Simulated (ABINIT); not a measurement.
# A GW chain in ABINIT: Te2W (P6_3/mmc)

Wanted: ground state, empty states, screening and self-energy for Te2W (P6_3/mmc).

Calculated with ABINIT 10.8.3; PBEsol and many-body steps on it, plane waves.

**1. The structure**

Symmetry: P6_3/mmc, No. 194, hexagonal system. Conventional cell: a = 3.562 Å, b = 3.562 Å, c = 14.847 Å, α = 90.00°, β = 90.00°, γ = 120.00°. Nearest to Te lie 3 W at 2.73 Å. Nearest to W lie 6 Te at 2.73 Å. Farther neighbours and most contacts between anions are not listed.

As a file:

```cif
data_structure
_symmetry_space_group_name_H-M 'P6_3/mmc'
_symmetry_Int_Tables_number 194
_cell_length_a 3.5615
_cell_length_b 3.5615
_cell_length_c 14.8472
_cell_angle_alpha 90.000
_cell_angle_beta 90.000
_cell_angle_gamma 120.000
_cell_volume 163.10
loop_
_atom_site_label
_atom_site_type_symbol
_atom_site_symmetry_multiplicity
_atom_site_Wyckoff_symbol
_atom_site_fract_x
_atom_site_fract_y
_atom_site_fract_z
_atom_site_occupancy
Te1 Te 4 f 0.33333 0.66667 0.87082 1
W1 W 2 c 0.33333 0.66667 0.25000 1
```

The cell and positions are those that the Materials Project relaxed with its own functionals (PBE, PBE+U or r2SCAN), kept fixed. Spin-orbit coupling is left out unless a step names it.

**2. Ground state**

This step: ABINIT 10.8.3; DFT, PBEsol, plane waves, norm-conserving pseudopotentials.

The ground-state density comes first.

Contents of run.abi:

```
acell 3*1.0 Angstrom
rprim 
  3.561546647824 -0.000000000006 0.000000000000
  -1.780773323907 3.084389873782 0.000000000000
  0.000000000000 0.000000000000 14.847225700000
ntypat 2
znucl 52 74
natom 6
typat 1 1 1 1 2 2
xred 
  0.333333333333 0.666666666667 0.870815100000
  0.666666666667 0.333333333333 0.129184900000
  0.666666666667 0.333333333333 0.370815100000
  0.333333333333 0.666666666667 0.629184900000
  0.333333333333 0.666666666667 0.250000000000
  0.666666666667 0.333333333333 0.750000000000
pp_dirpath "pseudos"
pseudos "Te.upf, W.upf"
ecut 58
ngkpt 6 6 1
nshiftk 1
shiftk 0 0 0
kptopt 1
chksymbreak 0
nband 69
occopt 1
tolvrs 1e-08
nstep 60
prtwf 0
optforces 0
optstress 0
indata_prefix "in"
outdata_prefix "out"
tmpdata_prefix "tmp"
```

Started as:

```
> OMP_NUM_THREADS=1 mpirun -n 4 abinit run.abi > log
```

Numbers of over 12 decimals in the logs are rounded to 6 here.

The program printed:

```text
.Version 10.8.3 of ABINIT. v10.8.2 released Aug 2026.

 Symmetries : space group P6_3/m m c (#194); Bravais hP (primitive hexag.)
================================================================================
 Values of the parameters that define the memory need of the present run
     intxc =       0    ionmov =       0      iscf =       7    lmnmax =       8
     lnmax =       8     mgfft =     200  mpssoang =       4    mqgrid =    9619
     natom =       6  nloc_mem =       1    nspden =       1   nspinor =       1
    nsppol =       1      nsym =      24    n1xccc =    2501    ntypat =       2
    occopt =       1   xclevel =       2
-    mband =          69        mffmem =           1         mkmem =           2
       mpw =       23266          nfft =      460800          nkpt =           7
================================================================================
  Rough estimation (10% accuracy) of disk space for files :
================================================================================

--------------------------------------------------------------------------------
------------- Echo of variables that govern the present computation ------------
--------------------------------------------------------------------------------
 -outvars: echo values of preprocessed input variables --------
            acell      1.8897261259E+00  1.8897261259E+00  1.8897261259E+00 Bohr

      chksymbreak           0
             ecut      5.80000000E+01 Hartree
-          fftalg         312

              ixc     -116133
              kpt      0.00000000E+00  0.00000000E+00  0.00000000E+00
                       1.66666667E-01  0.00000000E+00  0.00000000E+00
                       3.33333333E-01  0.00000000E+00  0.00000000E+00
                       5.00000000E-01  0.00000000E+00  0.00000000E+00
                       1.66666667E-01  1.66666667E-01  0.00000000E+00
                       3.33333333E-01  1.66666667E-01  0.00000000E+00
                       3.33333333E-01  3.33333333E-01  0.00000000E+00
         kptrlatt        6    0    0      0    6    0      0    0    1
          kptrlen      2.80571903E+01
P           mkmem           2
            natom           6
            nband          69
            ngfft          48      48     200
             nkpt           7
            nstep          60
             nsym          24
           ntypat           2
              occ      2.000000  2.000000  2.000000  2.000000  2.000000  2.000000
                       2.000000  2.000000  2.000000  2.000000  2.000000  2.000000
                       2.000000  2.000000  2.000000  2.000000  2.000000  2.000000
                       2.000000  2.000000  2.000000  2.000000  2.000000  2.000000
                       2.000000  2.000000  2.000000  2.000000  2.000000  2.000000
                       2.000000  2.000000  2.000000  2.000000  2.000000  2.000000
                       2.000000  2.000000  2.000000  2.000000  2.000000  2.000000
                       2.000000  2.000000  2.000000  2.000000  2.000000  2.000000
                       2.000000  2.000000  2.000000  2.000000  2.000000  2.000000
                       2.000000  2.000000  2.000000  2.000000  2.000000  2.000000
                       2.000000  2.000000  0.000000  0.000000  0.000000  0.000000
                       0.000000  0.000000  0.000000
        optforces           0
        optstress           0
            prtwf           0
            rprim      3.5615466478E+00 -6.0000000000E-12  0.0000000000E+00
                      -1.7807733239E+00  3.0843898738E+00  0.0000000000E+00
                       0.0000000000E+00  0.0000000000E+00  1.4847225700E+01
          spgroup         194

           tolvrs      1.00000000E-08

             xred      3.3333333333E-01  6.6666666667E-01  8.7081510000E-01
                       6.6666666667E-01  3.3333333333E-01  1.2918490000E-01
[...]
znucl       52.00000   74.00000

================================================================================

 chkinp: Checking input parameters for consistency.

================================================================================
== DATASET  1 ==================================================================
-   mpi_nproc: 4, omp_nthreads: 1 (-1 if OMP is not activated)

--- !DatasetInfo
iteration_state: {dtset: 1, }
dimensions: {natom: 6, nkpt: 7, mband: 69, nsppol: 1, nspinor: 1, nspden: 1, mpw: 23266, }
cutoff_energies: {ecut:  58.0, pawecutdg:  -1.0, }
electrons: {nelect:   1.24000000E+02, charge:   0.00000000E+00, occopt:   1.00000000E+00, tsmear:   1.00000000E-02, }

 Real(R)+Recip(G) space primitive vectors, cartesian coordinates (Bohr,Bohr^-1):
 R(1)=  6.7303477  0.0000000  0.0000000  G(1)=  0.1485807  0.0857831  0.0000000
 R(2)= -3.3651739  5.8286521  0.0000000  G(2)=  0.0000000  0.1715663  0.0000000
 R(3)=  0.0000000  0.0000000 28.0571903  G(3)=  0.0000000  0.0000000  0.0356415
 Unit cell volume ucvol=  1.1006515E+03 bohr^3
 Angles (23,13,12)=  9.00000000E+01  9.00000000E+01  1.20000000E+02 degrees

 getcut: wavevector=  0.0000  0.0000  0.0000  ngfft=  48  48 200
         ecut(hartree)=     58.000   => boxcut(ratio)=   2.07925

--- Pseudopotential description ------------------------------------------------
- Te Generated using ONCVPSP code by D. R. Hamann
[...]
--- l  ekb(1:nproj) -->
[...]
pspatm: atomic psp has been read  and splines computed

- W Generated using ONCVPSP code by D. R. Hamann
- 74.00000  14.00000  180301                  znucl, zion, pspdat
12 -116133 3 -1 1396                          pspcod,pspxc,lmax,lloc,mmax
     nproj     2     2     2     2
  pspatm : epsatm=   11.51367016
         --- l  ekb(1:nproj) -->
[...]
pspatm: atomic psp has been read  and splines computed

   1.73774247E+04                                ecore*ucvol(ha*bohr**3)
--------------------------------------------------------------------------------

_setup2: Arith. and geom. avg. npw (full set) are   23220.861   23220.833

================================================================================

--- !BeginCycle
iteration_state: {dtset: 1, }
solver: {iscf: 7, nstep: 60, nline: 4, wfoptalg: 0, }
tolerances: {tolvrs: 1.00E-08, }

     iter   Etot(hartree)      deltaE(h)  residm     vres2
 ETOT  1  -1272.4112376071    -1.272E+03 1.494E+00 1.409E+03
 ETOT  2  -1275.3379421470    -2.927E+00 1.096E-01 9.822E+02
 ETOT  3  -1275.3602440239    -2.230E-02 8.900E-02 4.931E+01
 ETOT  4  -1275.3583507240     1.893E-03 1.603E-02 2.048E+02
 ETOT  5  -1275.3627241834    -4.373E-03 5.439E-03 2.187E+00
 ETOT  6  -1275.3628513463    -1.272E-04 2.309E-03 2.161E-01
 ETOT  7  -1275.3628593328    -7.987E-06 8.278E-04 5.433E-03
 ETOT  8  -1275.3628594766    -1.438E-07 1.164E-03 6.539E-04
 ETOT  9  -1275.3628594974    -2.083E-08 5.889E-04 3.865E-06
 ETOT 10  -1275.3628594976    -2.169E-10 7.215E-04 4.302E-07
 ETOT 11  -1275.3628594978    -1.958E-10 5.346E-04 7.182E-08
 ETOT 12  -1275.3628594979    -3.365E-11 4.370E-04 6.268E-09

 At SCF step   12       vres2   =  6.27E-09 < tolvrs=  1.00E-08 =>converged.

--- !ResultsGS
iteration_state: {dtset: 1, }
comment   : Summary of ground state results
lattice_vectors:
- [  6.7303477,  -0.0000000,   0.0000000, ]
- [ -3.3651739,   5.8286521,   0.0000000, ]
- [  0.0000000,   0.0000000,  28.0571903, ]
lattice_lengths: [   6.73035,    6.73035,   28.05719, ]
lattice_angles: [ 90.000,  90.000, 120.000, ] # degrees, (23, 13, 12)
lattice_volume:   1.1006515E+03
convergence: {deltae: -3.365E-11, res2:  6.268E-09, residm:  4.370E-04, diffor:  0.000E+00, }
etotal    :  -1.27536286E+03
entropy   :   0.00000000E+00
fermie    :   3.34608791E-01
cartesian_stress_tensor: null
pressure_GPa: null
xred      :
- [  3.3333E-01,   6.6667E-01,   8.7082E-01, Te]
- [  6.6667E-01,   3.3333E-01,   1.2918E-01, Te]
- [  6.6667E-01,   3.3333E-01,   3.7082E-01, Te]
- [  3.3333E-01,   6.6667E-01,   6.2918E-01, Te]
- [  3.3333E-01,   6.6667E-01,   2.5000E-01,  W]
- [  6.6667E-01,   3.3333E-01,   7.5000E-01,  W]
cartesian_forces: null
force_length_stats: {min: null, max: null, mean: null, }

 Integrated electronic density in atomic spheres:
 ------------------------------------------------
 Atom  Sphere_radius  Integrated_density
[...]
================================================================================

 ----iterations are completed or convergence reached----

 Mean square residual over all n,k,spin=   22.968E-07; max=  43.699E-05
 reduced coordinates (array xred) for    6 atoms
[...]
0.666666666667      0.333333333333      0.129184900000
       0.666666666667      0.333333333333      0.370815100000
       0.333333333333      0.666666666667      0.629184900000
       0.333333333333      0.666666666667      0.250000000000
       0.666666666667      0.333333333333      0.750000000000
 rms dE/dt=  0.0000E+00; max dE/dt=  0.0000E+00; dE/dt below (all hartree)
    1       0.000000000000      0.000000000000      0.000000000000
    2       0.000000000000      0.000000000000      0.000000000000
    3       0.000000000000      0.000000000000      0.000000000000
    4       0.000000000000      0.000000000000      0.000000000000
    5       0.000000000000      0.000000000000      0.000000000000
    6       0.000000000000      0.000000000000      0.000000000000

 cartesian coordinates (angstrom) at end:
    1      3.33e-12     2.056260    12.929188
    2      1.780773     1.028130     1.918037
    3      1.780773     1.028130     5.505575
    4      3.33e-12     2.056260     9.341650
    5      3.33e-12     2.056260     3.711806
    6      1.780773     1.028130    11.135419
 length scales=  1.889726125908  1.889726125908  1.889726125908 bohr
              =  1.000000000000  1.000000000000  1.000000000000 angstroms
 prteigrs : about to open file out_EIG
 Fermi (or HOMO) energy (hartree) =   0.33461   Average Vxc (hartree)=  -0.39700
 Eigenvalues (hartree) for nkpt=   7  k points:
 kpt#   1, nband= 69, wtk=  0.02778, kpt=  0.0000  0.0000  0.0000 (reduced coord)
  -5.51115   -5.51115   -5.51115   -5.51115   -3.67792   -3.67792   -3.67792   -3.67792
  -3.67792   -3.67792   -3.67792   -3.67792   -3.67575   -3.67575   -3.67575   -3.67574
  -2.38503   -2.38503   -1.06929   -1.06929   -1.06872   -1.06872   -1.06872   -1.06872
  -1.01039   -1.01039   -1.01039   -1.01039   -1.00996   -1.00996   -1.00996   -1.00996
  -1.00841   -1.00841   -1.00840   -1.00840   -1.00812   -1.00811   -1.00798   -1.00798
  -1.00797   -1.00797   -1.00775   -1.00773   -0.14927   -0.14500   -0.10646   -0.09844
   0.11312    0.14019    0.23166    0.26274    0.26274    0.26299    0.26299    0.29685
   0.29685    0.29749    0.29749    0.30019    0.30341    0.33169    0.44330    0.44335
   0.44506    0.44693    0.45272    0.45537    0.45700
 prteigrs : prtvol=0 or 1, do not print more k-points.

--- !EnergyTerms
iteration_state     : {dtset: 1, }
comment             : Components of total free energy in Hartree
kinetic             :  4.18891148143223E+02
hartree             :  4.43990085664170E+02
xc                  : -1.79465418253632E+02
Ewald energy        : -6.18127694603474E+02
psp_core            :  1.57883082141532E+01
local_psp           : -1.32007145633592E+03
non_local_psp       : -3.63678323263763E+01
total_energy        : -1.27536285949786E+03
total_energy_eV     : -3.47043913735750E+04
band_energy         : -1.89187832363169E+02

== END DATASET(S) ==============================================================
================================================================================

 -outvars: echo values of variables after computation  --------
           etotal     -1.2753628595E+03
            nband          69
             nkpt           7
          spgroup         194
 [... the other variables as echoed above ...]

 Calculation completed.
```

Elapsed: 3.6 min, on 4 MPI ranks of Arm Neoverse V1, shared host; peak memory 0.9 GiB; 14 min of CPU time.

This step gave:

```yaml
total_energy: -34704.3914 eV
gap: 0.9402 eV
k_of_the_valence_top: 0.3333, 0.3333, 0
k_of_the_conduction_bottom: 0.3333, 0.3333, 0
least_direct_gap: 0.9402 eV
```

The gap is direct, at (0.333, 0.333, 0.000).

**3. Empty states on the mesh, 3×3×1 mesh, 169 bands**

The sums over transitions need many empty states on a uniform mesh; this step solves for them.

Edit run.abi of step 2 so:

```diff
@@ -19,3 +19,3 @@
 ecut 58
-ngkpt 6 6 1
+ngkpt 3 3 1
 nshiftk 1
@@ -24,9 +24,10 @@
 chksymbreak 0
-nband 69
-occopt 1
-tolvrs 1e-08
+iscf -2
+irdden 1
+istwfk *1
+nband 169
+nbdbuf 14
+tolwfr 1e-09
 nstep 60
-prtwf 0
-optforces 0
-optstress 0
+prtvol 0
 indata_prefix "in"
```

Started as:

```
> OMP_NUM_THREADS=1 mpirun -n 3 abinit run.abi > log
```

The program printed:

```text
.Version 10.8.3 of ABINIT. v10.8.2 released Aug 2026.

 Symmetries : space group P6_3/m m c (#194); Bravais hP (primitive hexag.)
[... echo of the input left out ...]
== DATASET  1 ==================================================================
-   mpi_nproc: 3, omp_nthreads: 1 (-1 if OMP is not activated)

--- !DatasetInfo
iteration_state: {dtset: 1, }
dimensions: {natom: 6, nkpt: 3, mband: 169, nsppol: 1, nspinor: 1, nspden: 1, mpw: 23257, }
cutoff_energies: {ecut:  58.0, pawecutdg:  -1.0, }
electrons: {nelect:   1.24000000E+02, charge:   0.00000000E+00, occopt:   1.00000000E+00, tsmear:   1.00000000E-02, }

 Real(R)+Recip(G) space primitive vectors, cartesian coordinates (Bohr,Bohr^-1):
 R(1)=  6.7303477  0.0000000  0.0000000  G(1)=  0.1485807  0.0857831  0.0000000
 R(2)= -3.3651739  5.8286521  0.0000000  G(2)=  0.0000000  0.1715663  0.0000000
 R(3)=  0.0000000  0.0000000 28.0571903  G(3)=  0.0000000  0.0000000  0.0356415
 Unit cell volume ucvol=  1.1006515E+03 bohr^3
 Angles (23,13,12)=  9.00000000E+01  9.00000000E+01  1.20000000E+02 degrees

 getcut: wavevector=  0.0000  0.0000  0.0000  ngfft=  48  48 200
         ecut(hartree)=     58.000   => boxcut(ratio)=   2.07925

--- Pseudopotential description ------------------------------------------------
- Te Generated using ONCVPSP code by D. R. Hamann
- 52.00000  24.00000  180301                  znucl, zion, pspdat
12 -116133 2 -1 1294                          pspcod,pspxc,lmax,lloc,mmax
     nproj     2     2     2     0
  pspatm : epsatm=   29.27829527
         --- l  ekb(1:nproj) -->
             0    9.086340   -0.385570
             1    3.231188   -0.744273
             2   -3.392387   -0.991519
 pspatm: atomic psp has been read  and splines computed

- W Generated using ONCVPSP code by D. R. Hamann
- 74.00000  14.00000  180301                  znucl, zion, pspdat
12 -116133 3 -1 1396                          pspcod,pspxc,lmax,lloc,mmax
     nproj     2     2     2     2
  pspatm : epsatm=   11.51367016
         --- l  ekb(1:nproj) -->
[...]
pspatm: atomic psp has been read  and splines computed

--------------------------------------------------------------------------------

================================================================================
 prteigrs : about to open file out_EIG
 Non-SCF case, kpt    1 (  0.00000  0.00000  0.00000), residuals and eigenvalues=
  5.08E-10  6.03E-10  5.24E-10  4.80E-10  6.29E-10  4.29E-10  2.36E-10  1.89E-10
  2.60E-10  5.60E-10  1.59E-10  1.67E-10  2.62E-10  1.46E-10  1.40E-10  2.54E-10
  4.12E-10  9.64E-10  5.36E-10  5.18E-10  3.38E-10  5.80E-10  1.45E-10  5.01E-10
[...]
4.66E-04
 -5.5111E+00 -5.5111E+00 -5.5111E+00 -5.5111E+00 -3.6779E+00 -3.6779E+00
 -3.6779E+00 -3.6779E+00 -3.6779E+00 -3.6779E+00 -3.6779E+00 -3.6779E+00
 -3.6757E+00 -3.6757E+00 -3.6757E+00 -3.6757E+00 -2.3850E+00 -2.3850E+00
[...]
1.6255E+00  1.6260E+00  1.6260E+00  1.6388E+00  1.6441E+00  1.6441E+00
  1.6905E+00  1.6905E+00  1.6927E+00  1.6927E+00  1.7119E+00  1.7349E+00
  1.7537E+00
 prteigrs : prtvol=0 or 1, do not print more k-points.

--- !ResultsGS
iteration_state: {dtset: 1, }
comment   : Summary of ground state results
lattice_vectors:
- [  6.7303477,  -0.0000000,   0.0000000, ]
- [ -3.3651739,   5.8286521,   0.0000000, ]
- [  0.0000000,   0.0000000,  28.0571903, ]
lattice_lengths: [   6.73035,    6.73035,   28.05719, ]
lattice_angles: [ 90.000,  90.000, 120.000, ] # degrees, (23, 13, 12)
lattice_volume:   1.1006515E+03
convergence: {deltae:  0.000E+00, res2:  0.000E+00, residm:  9.984E-10, diffor:  0.000E+00, }
etotal    :  -1.27536286E+03
entropy   :   0.00000000E+00
fermie    :   3.34608791E-01
cartesian_stress_tensor: null
pressure_GPa: null
xred      :
- [  3.3333E-01,   6.6667E-01,   8.7082E-01, Te]
- [  6.6667E-01,   3.3333E-01,   1.2918E-01, Te]
- [  6.6667E-01,   3.3333E-01,   3.7082E-01, Te]
- [  3.3333E-01,   6.6667E-01,   6.2918E-01, Te]
- [  3.3333E-01,   6.6667E-01,   2.5000E-01,  W]
- [  6.6667E-01,   3.3333E-01,   7.5000E-01,  W]
cartesian_forces: null
force_length_stats: {min: null, max: null, mean: null, }

 Integrated electronic density in atomic spheres:
 ------------------------------------------------
 Atom  Sphere_radius  Integrated_density
[...]
================================================================================

 ----iterations are completed or convergence reached----

 Mean square residual over all n,k,spin=   43.828E-11; max=  99.840E-11
 reduced coordinates (array xred) for    6 atoms
[...]
0.333333333333      0.666666666667      0.250000000000
       0.666666666667      0.333333333333      0.750000000000

 cartesian coordinates (angstrom) at end:
    1      3.33e-12     2.056260    12.929188
    2      1.780773     1.028130     1.918037
    3      1.780773     1.028130     5.505575
    4      3.33e-12     2.056260     9.341650
    5      3.33e-12     2.056260     3.711806
    6      1.780773     1.028130    11.135419
 length scales=  1.889726125908  1.889726125908  1.889726125908 bohr
              =  1.000000000000  1.000000000000  1.000000000000 angstroms
 prteigrs : about to open file out_EIG
 Eigenvalues (hartree) for nkpt=   3  k points:
 kpt#   1, nband=169, wtk=  0.11111, kpt=  0.0000  0.0000  0.0000 (reduced coord)
[...]
1.60046    1.60369    1.61524    1.62549    1.62549    1.62599    1.62599    1.63877
   1.64410    1.64410    1.69045    1.69045    1.69265    1.69266    1.71190    1.73495
   1.75372
 prteigrs : prtvol=0 or 1, do not print more k-points.

== END DATASET(S) ==============================================================
================================================================================

 -outvars: echo values of variables after computation  --------
            nband         169
             nkpt           3
          spgroup         194
 [... the other variables as echoed above ...]

 Calculation completed.
```

Elapsed: 3.3 min, on 3 MPI ranks; peak memory 0.59 GiB; 9.8 min of CPU time.

This step gave:

| Item | Value |
| --- | --- |
| gap | 0.9402 eV |
| k of the valence top | 0.3333, 0.3333, 0 |
| k of the conduction bottom | 0.3333, 0.3333, 0 |
| least direct gap | 0.9402 eV |
| k points computed | 3 |
| lowest point of the top converged band, above the valence top | 32.19 eV |

On this mesh the gap is 0.940 eV.

[end of part 1 of 2]

[Paths, hosts, dates, memory and timing lines, banners, echoed tables and standing remarks are left out of the program output.]

[Logs are printed without paths, hosts, clocks, repeated set-up lines and the standing remarks that a program may print on its own settings, such as how far it seeks lower states.]

[Runs of the session that timed out or met a known fault of the program may be left out.]

[Hosts, paths, dates, database ids (printed as entryN), source tags and the programs' standing remarks are cut or masked in the printed files.]

[G0W0 gaps are taken among the corrected bands and points alone; a level outside them can change the order at an edge.]

[Where the unnamed code stands beside ABINIT at settings called matched, ABINIT's density can come from a denser mesh and the files from another edition; pairs whose starting gaps differed by over 0.03 eV were left out, so agreement reads better than it is.]
